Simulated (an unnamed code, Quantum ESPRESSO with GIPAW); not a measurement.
# K2SO3: working out the 17O quadrupolar coupling

A plane-wave PAW calculation (PBE, the unnamed code) gives this electric field gradient, in 10²¹ V/m² and Cartesian axes, at one O site of K2SO3 (atom 7; non-bridging on S; 6 neighbours; site symmetry m):

```
      5.1617       -6.1161       -5.8679
     -6.1161       -1.9006        3.3878
     -5.8679        3.3878       -3.2611
```

17O has spin 5/2, Q = -0.02558 barn and |γ|/2π = 5.7742 MHz/T. The cell is the P-3m1 form of a database entry, static and at 0 K. 

**Task.** Find C_Q, η_Q and ν_Q, and the shift and width of the central transition under fast MAS at 11.7 T and 18.8 T.

1. The tensor is symmetric and traceless. Its eigenvalues, ordered by size, are V_xx = -5.4317, V_yy = -6.3193 and V_zz = 11.7510.

2. η_Q = (V_xx − V_yy)/V_zz = 0.076.

3. C_Q = eQV_zz/h. One unit of 10²¹ V/m² with one barn gives 24.18 MHz, so C_Q = 24.18 × −0.02558 × 11.7510 = -7.268 MHz. A spectrum shows its size, not its sign.

4. ν_Q = 3C_Q/[2I(2I−1)] = 1.090 MHz in size, and P_Q = |C_Q|√(1 + η²/3) = 7.275 MHz.

5. The resonances lie at ν0 = 67.56 and 108.56 MHz, so ν_Q/ν0 is 0.016 at most and second order holds. The centre of gravity moves by δ_Q = −(3/40)(P_Q/ν0)² F × 10⁶ ppm, with F = [I(I+1) − 3/4]/[I²(2I−1)²] = 0.08: -69.6 ppm at 11.7 T and -26.9 ppm at 18.8 T.

6. Summing the second-order term over orientations gives a full width of 153 ppm (10 kHz) and 59.1 ppm (6.4 kHz). In ppm both fall as 1/B²: (11.7/18.8)² = 0.387. The spinning rate must pass the static width for this shape to show cleanly.

Cost of the run (unnamed code, SCF and fields at the nuclei, PBE, K2SO3, 12 atoms, k-mesh 4×4×3, cutoff 420 eV): 2.9 s of wall time on 4 threads of Arm Neoverse V1, shared host.

[Banner, clock, file and message-heading lines were taken out of the pw.x and gipaw.x logs.]

[Logs are printed without paths, hosts, clocks, repeated set-up lines and the standing remarks that a program may print on its own settings, such as how far it seeks lower states.]

[Hosts, paths, dates, database ids (printed as entryN), source tags and the programs' standing remarks are cut or masked in the printed files.]

[This study's Quantum ESPRESSO runs used a patched development version (8.0dev).]
